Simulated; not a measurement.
# The interstitial Mg_i (void) in LiF (Fm-3m) at charge +1

One charge state (+1) of a interstitial in LiF (Fm-3m), run in a cell of 54 host atoms with 1 Mg put in.

Main program and level: unnamed code; plane-wave PAW DFT, PBEsol; relaxation and single points of a defect supercell at fixed charge in a uniform background.

## Step 1: Starting point

The cell holds 55 atoms: 27 Li, 27 F and 1 Mg. Its edges and angles: a = 8.499 Å, b = 8.499 Å, c = 8.499 Å, α = 60.0°, β = 60.0°, γ = 60.0°. It derives from LiF (space group Fm-3m). Nearest the centre at fractional (0.083, 0.750, 0.750): Mg55 at 0.00 Å, Li17 at 1.73 Å, F54 at 1.73 Å, F16 at 1.73 Å, F12 at 1.73 Å, Li5 at 1.73 Å, Li13 at 1.73 Å, Li35 at 1.73 Å. The cell carries charge +1.

The host's dielectric constants go in as inputs: 2.09 for the electrons alone, 9.46 with the ions, from a response run on this crystal (DFPT, PBEsol) at that run's own cell.

The cell's shortest repeat is 8.5 Å.

Spin is on, and the cell's moment is fixed at 1 μB.

## Step 2: Geometry, PBEsol

Each atom starts 0.05 Å or so off its site in a random direction: a symmetric start keeps its symmetry, and would miss off-centre moves and Jahn–Teller distortions. Forces are taken at one point at (¼, ¼, ¼). The cell holds 1 electron fewer than the neutral one, with a uniform background that keeps it neutral on the whole. The electron count is odd, so at least one spin is unpaired; this run locks the moment at 1 μB.

Input file qp1_M1.relax/input.yaml:

```yaml
crystal:
  lattice:
    - [0.0, 6.00988155, 6.00988155]
    - [6.00988155, 0.0, 6.00988155]
    - [6.00988155, 6.00988155, 0.0]
  atoms:
    - { symbol: Li, position: [0.0, 0.0, 0.0] }
    - { symbol: F, position: [0.16666667, 0.16666667, 0.16666667] }
    - { symbol: Li, position: [0.0, 0.0, 0.33333333] }
    - { symbol: F, position: [0.16666667, 0.16666667, 0.5] }
    - { symbol: Li, position: [0.0, 0.0, 0.66666667] }
    - { symbol: F, position: [0.16666667, 0.16666667, 0.83333333] }
    - { symbol: Li, position: [0.0, 0.33333333, 0.0] }
    - { symbol: F, position: [0.16666667, 0.5, 0.16666667] }
    - { symbol: Li, position: [0.0, 0.33333333, 0.33333333] }
    - { symbol: F, position: [0.16666667, 0.5, 0.5] }
    - { symbol: Li, position: [0.0, 0.33333333, 0.66666667] }
    - { symbol: F, position: [0.16666667, 0.5, 0.83333333] }
    - { symbol: Li, position: [0.0, 0.66666667, 0.0] }
    - { symbol: F, position: [0.16666667, 0.83333333, 0.16666667] }
    - { symbol: Li, position: [0.0, 0.66666667, 0.33333333] }
    - { symbol: F, position: [0.16666667, 0.83333333, 0.5] }
    - { symbol: Li, position: [0.0, 0.66666667, 0.66666667] }
    - { symbol: F, position: [0.16666667, 0.83333333, 0.83333333] }
    - { symbol: Li, position: [0.33333333, 0.0, 0.0] }
    - { symbol: F, position: [0.5, 0.16666667, 0.16666667] }
    - { symbol: Li, position: [0.33333333, 0.0, 0.33333333] }
    - { symbol: F, position: [0.5, 0.16666667, 0.5] }
    - { symbol: Li, position: [0.33333333, 0.0, 0.66666667] }
    - { symbol: F, position: [0.5, 0.16666667, 0.83333333] }
    - { symbol: Li, position: [0.33333333, 0.33333333, 0.0] }
    - { symbol: F, position: [0.5, 0.5, 0.16666667] }
    - { symbol: Li, position: [0.33333333, 0.33333333, 0.33333333] }
    - { symbol: F, position: [0.5, 0.5, 0.5] }
    - { symbol: Li, position: [0.33333333, 0.33333333, 0.66666667] }
    - { symbol: F, position: [0.5, 0.5, 0.83333333] }
    - { symbol: Li, position: [0.33333333, 0.66666667, 0.0] }
    - { symbol: F, position: [0.5, 0.83333333, 0.16666667] }
    - { symbol: Li, position: [0.33333333, 0.66666667, 0.33333333] }
    - { symbol: F, position: [0.5, 0.83333333, 0.5] }
    - { symbol: Li, position: [0.33333333, 0.66666667, 0.66666667] }
    - { symbol: F, position: [0.5, 0.83333333, 0.83333333] }
    - { symbol: Li, position: [0.66666667, 0.0, 0.0] }
    - { symbol: F, position: [0.83333333, 0.16666667, 0.16666667] }
    - { symbol: Li, position: [0.66666667, 0.0, 0.33333333] }
    - { symbol: F, position: [0.83333333, 0.16666667, 0.5] }
    - { symbol: Li, position: [0.66666667, 0.0, 0.66666667] }
    - { symbol: F, position: [0.83333333, 0.16666667, 0.83333333] }
    - { symbol: Li, position: [0.66666667, 0.33333333, 0.0] }
    - { symbol: F, position: [0.83333333, 0.5, 0.16666667] }
    - { symbol: Li, position: [0.66666667, 0.33333333, 0.33333333] }
    - { symbol: F, position: [0.83333333, 0.5, 0.5] }
    - { symbol: Li, position: [0.66666667, 0.33333333, 0.66666667] }
    - { symbol: F, position: [0.83333333, 0.5, 0.83333333] }
    - { symbol: Li, position: [0.66666667, 0.66666667, 0.0] }
    - { symbol: F, position: [0.83333333, 0.83333333, 0.16666667] }
    - { symbol: Li, position: [0.66666667, 0.66666667, 0.33333333] }
    - { symbol: F, position: [0.83333333, 0.83333333, 0.5] }
    - { symbol: Li, position: [0.66666667, 0.66666667, 0.66666667] }
    - { symbol: F, position: [0.83333333, 0.83333333, 0.83333333] }
    - { symbol: Mg, position: [0.083333, 0.75, 0.75] }
  host:
    repeats: [3, 3, 3]
    atoms:
      - { symbol: Li, position: [0.0, 0.0, 0.0] }
      - { symbol: F, position: [0.5, 0.5, 0.5] }
total_charge: 1
basis:
  ecutwfc: 420
  xc_grid: 2
hamiltonian:
  xc: pbesol
  pseudopotentials: { kind: paw, paw: { folder: soft_1 }, xc_functional: pbe }
kpoints:
  mp_grid: { grid: [1, 1, 1], shift: [0.25, 0.25, 0.25] }
magnetization:
  spin_polarized: true
  initial_magnetization: 1
  spin_locking: { lock_magnetization: hard }
scf:
  occupations: { method: fixed }
  max_iter: 60
output:
  forces: true
  charged_corrections:
    epsilon: 2.09
    static_epsilon: 9.46
    defect_position: [0.083333, 0.75, 0.75]
relax:
  f_tol: 0.02
  max_steps: 80
  random_displacement: { amplitude: 0.05, seed: 1392 }
checkpoint:
  write: "../qp1_M1.relax.run"
  compress: false
  write_wavefunctions: true
  write_every: 100000
```

Started as:

```console
$ dft run input.yaml --threads 4 --pin off --max-ram 7536MiB --backend cpu --events-out ev --progress --plain --runs-dir out
```

Numbers of over 12 decimals in the logs are rounded to 6 here.

Output:

```text
[... repeated set-up lines and file paths are left out, and long positions are rounded to six places ...]
Engine: dft, aarch64-unknown-linux-gnu
Pseudopotentials: kind: paw
Pseudopotential: Li, paw, valence charge 3, recommended cutoff 420 eV (normal), soft_1/Li.paw
Pseudopotential: F, paw, valence charge 7, recommended cutoff 420 eV (normal), soft_1/F.paw
Pseudopotential: Mg, paw, valence charge 10, recommended cutoff 420 eV (normal), soft_1/Mg.paw
Functional definition: PBEsol
  exchange = pbesol_x
  correlation = pbesol_c
Crystal: 55 atoms, lattice volume = 434.138 Å³
Basis set: ecut = 420 eV, 8441 PW (Γ), exchange–correlation on 120×120×120 points (8 copies of the dense FFT grid, shifted against one another)
Bands: 195, of which v1, the nominal top of the filled ones, is band 140 counted from 1 (139 counted from 0)
Symmetry: 1 space group operations
k-points: 1
Non-local potential: Li, projectors of the file, l = 0: 3, l = 1: 2, l = 2: 1
Non-local potential: F, projectors of the file, l = 0: 2, l = 1: 2, l = 2: 1
Non-local potential: Mg, projectors of the file, l = 0: 3, l = 1: 2, l = 2: 1
PAW form: soft (Blöchl's): semilocal exchange-correlation on the pseudo side does not see the compensation charge
PAW frozen core: F, regenerated for the run's functional, and the local potential with it (the file was generated under x = pbe(κ = 0.804, μ = 0.219515), c = pbe(β = 0.066725))
PAW frozen core: Mg, regenerated for the run's functional, and the local potential with it (the file was generated under x = pbe(κ = 0.804, μ = 0.219515), c = pbe(β = 0.066725))
PAW one-centre angular grid: Li, 110 points (default); XC on 64 Gauss nodes
PAW one-centre angular grid: F, 110 points (default); XC on 64 Gauss nodes
PAW one-centre angular grid: Mg, 110 points (default); XC on 64 Gauss nodes
Initial density: superposition of atomic densities (chi_scale 0.1, normalization cell, long waves kept (reshape's long-wave potential 0.60 eV rms))
Starting moments: Σ|m| = 1 μB on 55 of 55 sites
Initial wavefunctions: pseudopotential atomic-orbital guess
Functional: x = pbesol(κ = 0.804, μ = 0.123457), c = pbesol(β = 0.046)
SCF iter   1: F=—  HF=-29085.108754 eV  |F-HF|=—  |Δ(HF+E_count)|=         —  Δρ=4.11e-2 (↑4.11e-2 ↓4.11e-2)  dr2=2.83e1  dr2_m=1.64e-1  M=1.000 μB ∫|m|=1.023 μB  β_m=0.30  ethr=3.10e-3  ⟨swp⟩=5.0  Hψ=1556  notcnv=0  defer=105
preconditioner: auto → Resta (q_TF=auto, 2.534 Å⁻¹)  ε∞=2.9  [insulator: Δε(μ)=2.236 eV  Ē_g=18.614 eV  n_scr=112 (ndim 8)  ℏωp=25.8 eV  f_vac=0.000  ε∞_Penn≈2.9]
spin=Collinear: Resta preconditioning applied to the charge; magnetization (m = ρ↑ − ρ↓) channel mixes plain (no charge-response kernel on spin).
SCF iter   2: F=—  HF=-29081.905054 eV  |F-HF|=—  |Δ(HF+E_count)|=    3.20e0  Δρ=2.71e-2 (↑2.65e-2 ↓2.71e-2)  dr2=1.19e1  dr2_m=5.98e-2  M=1.000 μB ∫|m|=1.017 μB  β_m=0.54  ethr=3.10e-3  ⟨swp⟩=3.0  Hψ=700  notcnv=0  defer=104
SCF iter   3: F=—  HF=-29081.118338 eV  |F-HF|=—  |Δ(HF+E_count)|=   7.87e-1  Δρ=7.34e-3 (↑7.12e-3 ↓7.34e-3)  dr2=6.42e-1  dr2_m=7.67e-3  M=1.000 μB ∫|m|=1.031 μB  β_m=0.57  ethr=3.10e-3  ⟨swp⟩=3.0  Hψ=706  notcnv=0  defer=103
SCF iter   4: F=—  HF=-29081.139410 eV  |F-HF|=—  |Δ(HF+E_count)|=   2.11e-2  Δρ=2.24e-3 (↑2.24e-3 ↓2.17e-3)  dr2=5.15e-2  dr2_m=4.32e-3  M=1.000 μB ∫|m|=1.042 μB  β_m=0.71  ethr=2.30e-4  ⟨swp⟩=2.0  Hψ=689  notcnv=0  defer=107
SCF iter   5: F=—  HF=-29081.166044 eV  |F-HF|=—  |Δ(HF+E_count)|=   2.66e-2  Δρ=5.22e-4 (↑5.22e-4 ↓5.14e-4)  dr2=3.39e-3  dr2_m=8.45e-5  M=1.000 μB ∫|m|=1.050 μB  β_m=0.77  ethr=1.85e-5  ⟨swp⟩=3.0  Hψ=638  notcnv=0  defer=107
SCF iter   6: F=—  HF=-29081.167864 eV  |F-HF|=—  |Δ(HF+E_count)|=   1.82e-3  Δρ=3.14e-4 (↑3.14e-4 ↓2.92e-4)  dr2=8.50e-4  dr2_m=9.17e-6  M=1.000 μB ∫|m|=1.052 μB  β_m=0.71  ethr=1.22e-6  ⟨swp⟩=2.0  Hψ=622  notcnv=0  defer=107
SCF iter   7: F=—  HF=-29081.167853 eV  |F-HF|=—  |Δ(HF+E_count)|=   1.15e-5  Δρ=5.85e-5 (↑5.85e-5 ↓5.48e-5)  dr2=3.31e-5  dr2_m=3.01e-6  M=1.000 μB ∫|m|=1.053 μB  β_m=0.83  ethr=3.05e-7  ⟨swp⟩=2.0  Hψ=509  notcnv=0  defer=107
SCF iter   8: F=—  HF=-29081.167881 eV  |F-HF|=—  |Δ(HF+E_count)|=   2.76e-5  Δρ=1.65e-5 (↑1.65e-5 ↓1.56e-5)  dr2=2.69e-6  dr2_m=1.71e-7  M=1.000 μB ∫|m|=1.053 μB  β_m=0.83  ethr=3.58e-9  ⟨swp⟩=4.0  Hψ=1104  notcnv=0
SCF iter   9: F=-29081.167881 eV  HF=-29081.167882 eV  |F-HF|=5.31e-7  |Δ(HF+E_count)|=   1.01e-6  Δρ=8.05e-6 (↑7.97e-6 ↓8.05e-6)  dr2=7.09e-7  dr2_m=7.40e-9  M=1.000 μB ∫|m|=1.053 μB  ethr=9.65e-10  ⟨swp⟩=3.0  Hψ=954  notcnv=0
SCF 1 converged in 9 iterations: F = -29081.167881 eV  dr2 = 7.09e-7
  greatest PAW one-centre occupation: 1.002 electrons in one spin orbital (limit 2), on the Mg atom at site 54 (counted from 0), in its partial waves of l = 1
relax step   1: F+E_penalty+E_count = -29081.16788104 eV  Δ(F+E_penalty+E_count) = +0.000e0 eV  max|allowed force component| = 4.461e0 eV/Å  Δτ_max = 0.0000 Å  (9 SCF iters, dr2 threshold 1.00e-5 eV, accepted)
[... the SCF cycles and remarks between the steps are left out from here to the last step ...]
relax step   2: F+E_penalty+E_count = -29083.88154356 eV  Δ(F+E_penalty+E_count) = -2.714e0 eV  max|allowed force component| = 3.560e0 eV/Å  Δτ_max = 0.0878 Å  (5 SCF iters, dr2 threshold 1.00e-4 eV, accepted)
relax step   3: F+E_penalty+E_count = -29087.25482125 eV  Δ(F+E_penalty+E_count) = -3.373e0 eV  max|allowed force component| = 1.993e0 eV/Å  Δτ_max = 0.2000 Å  (6 SCF iters, dr2 threshold 1.00e-4 eV, accepted)
relax step   4: F+E_penalty+E_count = -29088.97156629 eV  Δ(F+E_penalty+E_count) = -1.717e0 eV  max|allowed force component| = 7.472e-1 eV/Å  Δτ_max = 0.1964 Å  (7 SCF iters, dr2 threshold 1.00e-4 eV, accepted)
relax step   5: F+E_penalty+E_count = -29089.50591190 eV  Δ(F+E_penalty+E_count) = -5.343e-1 eV  max|allowed force component| = 4.818e-1 eV/Å  Δτ_max = 0.2000 Å  (7 SCF iters, dr2 threshold 7.85e-5 eV, accepted)
relax step   6: F+E_penalty+E_count = -29089.70428092 eV  Δ(F+E_penalty+E_count) = -1.984e-1 eV  max|allowed force component| = 4.157e-1 eV/Å  Δτ_max = 0.2000 Å  (7 SCF iters, dr2 threshold 3.26e-5 eV, accepted)
relax step   7: F+E_penalty+E_count = -29089.82503525 eV  Δ(F+E_penalty+E_count) = -1.208e-1 eV  max|allowed force component| = 2.323e-1 eV/Å  Δτ_max = 0.2000 Å  (7 SCF iters, dr2 threshold 7.18e-5 eV, accepted)
relax step   8: F+E_penalty+E_count = -29089.91006928 eV  Δ(F+E_penalty+E_count) = -8.503e-2 eV  max|allowed force component| = 2.367e-1 eV/Å  Δτ_max = 0.1490 Å  (7 SCF iters, dr2 threshold 1.69e-5 eV, accepted)
[...]
relax step  27: F+E_penalty+E_count = -29090.24248949 eV  Δ(F+E_penalty+E_count) = +4.973e-3 eV  max|allowed force component| = 1.739e-1 eV/Å  Δτ_max = 0.0967 Å  (8 SCF iters, rejected (line search))
relax step  28: F+E_penalty+E_count = -29090.25009545 eV  Δ(F+E_penalty+E_count) = -2.632e-3 eV  max|allowed force component| = 3.002e-2 eV/Å  Δτ_max = 0.0471 Å  (8 SCF iters, accepted)
relax step  29: F+E_penalty+E_count = -29090.25099717 eV  Δ(F+E_penalty+E_count) = -9.017e-4 eV  max|allowed force component| = 3.568e-2 eV/Å  Δτ_max = 0.0484 Å  (8 SCF iters, accepted)
relax step  30: F+E_penalty+E_count = -29090.25031759 eV  Δ(F+E_penalty+E_count) = +6.796e-4 eV  max|allowed force component| = 6.060e-2 eV/Å  Δτ_max = 0.0810 Å  (7 SCF iters, dr2 threshold 1.27e-6 eV, rejected (line search))
relax step  31: F+E_penalty+E_count = -29090.25232888 eV  Δ(F+E_penalty+E_count) = -1.332e-3 eV  max|allowed force component| = 2.396e-2 eV/Å  Δτ_max = 0.0389 Å  (8 SCF iters, accepted)
SCF iter   1: F=—  HF=-29090.250288 eV  |F-HF|=—  |Δ(HF+E_count)|=         —  Δρ=6.74e-4 (↑6.48e-4 ↓6.74e-4)  dr2=3.21e-3  dr2_m=7.76e-5  M=1.000 μB ∫|m|=1.027 μB  β_m=0.30  ethr=1.61e-5  ⟨swp⟩=5.0  Hψ=672  notcnv=0  defer=107
SCF iter   2: F=—  HF=-29090.251024 eV  |F-HF|=—  |Δ(HF+E_count)|=   7.36e-4  Δρ=4.85e-4 (↑4.63e-4 ↓4.85e-4)  dr2=1.73e-3  dr2_m=3.96e-5  M=1.000 μB ∫|m|=1.027 μB  β_m=0.65  ethr=1.15e-6  ⟨swp⟩=1.5  Hψ=409  notcnv=0  defer=107
SCF iter   3: F=—  HF=-29090.251840 eV  |F-HF|=—  |Δ(HF+E_count)|=   8.17e-4  Δρ=6.97e-5 (↑6.09e-5 ↓6.97e-5)  dr2=4.88e-5  dr2_m=6.68e-7  M=1.000 μB ∫|m|=1.027 μB  β_m=0.59  ethr=6.21e-7  ⟨swp⟩=2.0  Hψ=578  notcnv=0  defer=107
SCF iter   4: F=—  HF=-29090.252419 eV  |F-HF|=—  |Δ(HF+E_count)|=   5.78e-4  Δρ=2.40e-5 (↑2.40e-5 ↓2.36e-5)  dr2=4.51e-6  dr2_m=5.05e-7  M=1.000 μB ∫|m|=1.027 μB  β_m=0.80  ethr=1.75e-8  ⟨swp⟩=2.0  Hψ=544  notcnv=0  defer=93
SCF iter   5: F=—  HF=-29090.252423 eV  |F-HF|=—  |Δ(HF+E_count)|=   3.76e-6  Δρ=4.58e-6 (↑4.58e-6 ↓4.35e-6)  dr2=2.99e-7  dr2_m=7.54e-9  M=1.000 μB ∫|m|=1.027 μB  β_m=0.89  ethr=1.62e-9  ⟨swp⟩=2.0  Hψ=574  notcnv=0  defer=94
iter 6 did not close the SCF: its close was put off for a magnetic moment that had not settled (scf_convergence_deferred on its scf_iter line)
SCF iter   6: F=-29090.252423 eV  HF=-29090.252423 eV  |F-HF|=6.67e-8  |Δ(HF+E_count)|=   8.29e-8  Δρ=2.90e-6 (↑2.89e-6 ↓2.90e-6)  dr2=8.65e-8  dr2_m=3.60e-10  M=1.000 μB ∫|m|=1.027 μB  β_m=0.79  ethr=3.58e-11  ⟨swp⟩=3.5  Hψ=957  notcnv=0
SCF iter   7: F=-29090.252423 eV  HF=-29090.252423 eV  |F-HF|=3.21e-9  |Δ(HF+E_count)|=   1.93e-8  Δρ=9.51e-7 (↑8.88e-7 ↓9.51e-7)  dr2=9.21e-9  dr2_m=2.48e-10  M=1.000 μB ∫|m|=1.027 μB  ethr=3.10e-11  ⟨swp⟩=2.0  Hψ=918  notcnv=0
SCF 32 converged in 7 iterations: F = -29090.252423 eV  dr2 = 9.21e-9
relax step  32: F+E_penalty+E_count = -29090.25242274 eV  Δ(F+E_penalty+E_count) = -9.386e-5 eV  max|allowed force component| = 1.038e-2 eV/Å  Δτ_max = 0.0233 Å  (7 SCF iters, accepted)
NSCF: frozen V_eff on 1 k-points
the band table was solved once a step of the walk had ended and its energy, with any forces and stress, was formed, with the checks that follow a solve (1839 applications of the Hamiltonian). They found nothing against the state; [...]
SCF converged after 7 iterations
Stability checked in part: among states of this total moment the steps that led to this state did not find it unstable. No probe was made; neither looks for a lower state of another moment (fixed_total_moment; see scf.lower_state_search)
Magnetization: 1.0000 μB (140.0000 up, 139.0000 down)
Absolute magnetization: 1.0279 μB (∫|ρ↑−ρ↓|, with the PAW one-centre terms)
Spin contamination: 0.0013 ħ² per cell (⟨S²⟩ above its minimum at these occupations)
Per-site moments (μB) at R_I (Å): [(0.00064872, 0.813450), (-8.012930812370426e-5, 0.795391), (0.00122585, 0.792318), [... 52 left out ...]
Free energy (F): -29090.252423 eV
Harris-Foulkes:  -29090.252423 eV  (|F-HF|=3.21e-9)
Internal energy: -29090.252423 eV  (E = F + TS)
E sigma→0 (E₀):  -29090.252423 eV
Fermi energy:    8.914784 (↑ 8.914784, ↓ 1.406160) eV
--- Per-component energies (eV) ---
  E_band       = -3400.122378
  E_kinetic    = 5905.525949
  E_local      = -19157.051176  (includes V_loc(G=0)·N_el)
  E_nonlocal   = 2037.686018
  E_hartree    = 6648.610740
  E_xc         = -2342.332851
  E_vxc        = -3026.407487  (∫ρ·V_xc dr)
  E_paw        = -6255.739627  (= ΣΔE_a)
  E_vpaw       = -2457.122082  (= ΣTr[D̂ρ^β])
  E_aug_tail   = 0.025736  (compensation charges beyond the density's cutoff)
  E_ewald      = -15928.182024
  E_core_change = 1.204814  (= ΣΔE_core)
  E_smearing   = -0.000000  (= −TS)
  E_closure    = -0.000000  (closes the sum)
  E_deformation_potential = 16.341665  (in the stress; not in F)
  Σ components = -29090.252423   (vs F -29090.252423, Δ=0.00e0)
--- Forces (eV/Å), atoms counted from 1 ---
  atom   1  Li    -0.00188633    -0.00062202    -0.00111008
  atom   2  F      0.00110925    -0.00061914     0.00116800
  [... 2 atoms left out ...]
  atom   5  Li     0.00007401     0.00203070     0.00026877
  [... 6 atoms left out ...]
  atom  12  F      0.00283998     0.00002053    -0.00676860
  atom  13  Li     0.00048485    -0.00017905    -0.00058000
  [... 2 atoms left out ...]
  atom  16  F      0.00393947    -0.00549727     0.00258026
  atom  17  Li    -0.00076429     0.00198581    -0.00087967
  atom  18  F      0.00459663    -0.00177405    -0.00101462
  [... 16 atoms left out ...]
  atom  35  Li     0.00034234     0.00355341    -0.00132758
  [... 12 atoms left out ...]
  atom  48  F     -0.00046139    -0.00076523    -0.00102361
  [... 5 atoms left out ...]
  atom  54  F     -0.00080158    -0.00146741     0.00103465
  atom  55  Mg    -0.00874573     0.00901993     0.00155661
  max |Σ_I F_I| component: 5.81e-6 eV/Å
--- Charged-cell corrections in eV (Makov–Payne, q = +1.000 e, ε = 9.460) ---
  F (periodic)     = -29090.252423  (uncorrected; the corrections below are reported, never added to it)
  E_corr1          = +0.290309  (monopole, q²α_M/2εL)
  F Makov-Payne    = -29089.962113  (F + E_corr1; no measured alignment; for a localised charge, not one spread in a band: unchecked)
  no potential alignment in this run, which stands beside a crystal: run the host's input off dft write-host-input, and read the two finished runs by dft place-levels (neither reads a slab, a wire or a sheet, whose cell leaves a vacuum)
--- Band table (eV) ---
  k-point 0 ↑: bands = ["-68.9851", "-39.2705", "-38.8493", "-38.8333", [... 187 left out ...] "18.7022", "18.8212", "19.0419", "19.2107"]
  k-point 0 ↓: bands = ["-68.9461", "-39.2172", "-38.8454", "-38.8273", [... 187 left out ...] "18.7817", "18.9057", "19.1917", "19.3695"]
--- Relaxed structure (32 steps of the walk, 28 accepted, 0 SCFs on fresh bases) ---
  F+E_penalty+E_count = -29090.25242274 eV   max|allowed force component| = 1.038e-2 eV/Å
  atoms:
    - { symbol: Li, position: [-0.013911, 0.005023, 0.006690] }
    - { symbol: F, position: [0.152335, 0.173035, 0.169194] }
    [... 2 atoms left out ...]
    - { symbol: Li, position: [-0.017927, 0.013093, 0.668146] }
    [... 6 atoms left out ...]
    - { symbol: F, position: [0.154619, 0.506329, 0.837055] }
    - { symbol: Li, position: [-0.009963, 0.667716, 0.007090] }
    [... 2 atoms left out ...]
    - { symbol: F, position: [0.125860, 0.847090, 0.512126] }
    - { symbol: Li, position: [-0.017706, 0.669247, 0.668021] }
    - { symbol: F, position: [0.154203, 0.834782, 0.837491] }
    [... 16 atoms left out ...]
    - { symbol: Li, position: [0.625304, 0.583115, 0.542384] }
    [... 12 atoms left out ...]
    - { symbol: F, position: [0.823110, 0.503436, 0.838382] }
    [... 5 atoms left out ...]
    - { symbol: F, position: [0.820265, 0.835572, 0.840898] }
    - { symbol: Mg, position: [0.302721, 0.684875, 0.660810] }
```

The job ended after 3.1 min (4 threads of Arm Neoverse V2, shared host; peak memory 1.3 GiB; 12 min of CPU time).

Relaxation path (22 of 32):

| step | energy less that of the first step (eV) | largest force component (eV/Å) |
| --- | --- | --- |
| 1 | 0.0000 | 4.4614 |
| 2 | -2.7137 | 3.5601 |
| 4 | -7.8037 | 0.7472 |
| 5 | -8.3380 | 0.4818 |
| 7 | -8.6572 | 0.2323 |
| 8 | -8.7422 | 0.2367 |
| 10 | -8.8421 | 0.3366 |
| 11 | -8.9001 | 0.1779 |
| 13 | -8.9790 | 0.2430 |
| 14 | -9.0168 | 0.0901 |
| 16 | -9.0310 | 0.0495 |
| 17 | -9.0428 | 0.1349 |
| 19 | -9.0531 | 0.0815 |
| 20 | -9.0006 | 0.4690 |
| 22 | -9.0700 | 0.0666 |
| 23 | -9.0722 | 0.0696 |
| 25 | -9.0764 | 0.1267 |
| 26 | -9.0796 | 0.0295 |
| 28 | -9.0822 | 0.0300 |
| 29 | -9.0831 | 0.0357 |
| 31 | -9.0844 | 0.0240 |
| 32 | -9.0845 | 0.0104 |

Relaxation steps 13, 20, 27, 30 were tried and not accepted.

The atoms that moved most (Å, from the sites as typed, ahead of the random displacement, the mean shift of all atoms taken out):

| atom | dx | dy | dz | length |
| --- | --- | --- | --- | --- |
| Li35 | -1.242 | 1.013 | 1.249 | 2.032 |
| Mg55 | -0.920 | 0.788 | 0.924 | 1.523 |
| Li51 | -0.267 | -0.526 | 0.263 | 0.646 |
| Li53 | 0.332 | 0.150 | 0.136 | 0.389 |
| Li47 | -0.135 | 0.146 | -0.327 | 0.382 |
| F34 | 0.239 | 0.270 | 0.038 | 0.362 |
| F28 | -0.039 | 0.261 | -0.229 | 0.349 |
| F16 | 0.163 | -0.167 | -0.166 | 0.287 |

The largest force component ends at 0.0104 eV/Å, within the tolerance of 0.02 eV/Å. The energy fell by 9.08 eV, counted from the randomly displaced start.

Neighbours of Mg55 at the end:

| atom | distance (Å) |
| --- | --- |
| F16 | 1.960 |
| F18 | 1.970 |
| F12 | 1.970 |
| F30 | 2.120 |
| F34 | 2.179 |
| F28 | 2.181 |
| Li35 | 2.240 |
| Li5 | 2.759 |
| Li17 | 2.761 |
| Li13 | 2.808 |

(Part 1 of 2 ends here.)

[Logs are printed without paths, hosts, clocks, repeated set-up lines and the standing remarks that a program may print on its own settings, such as how far it seeks lower states.]

[Hosts, paths, dates, database ids (printed as entryN), source tags and the programs' standing remarks are cut or masked in the printed files.]

[A defect's name tells the site on which it was built; relaxed atoms can leave that site.]

[For some hosts the program warned that the k-mesh of the response run may be too coarse for force constants and the static dielectric constant; such warnings are not shown here.]
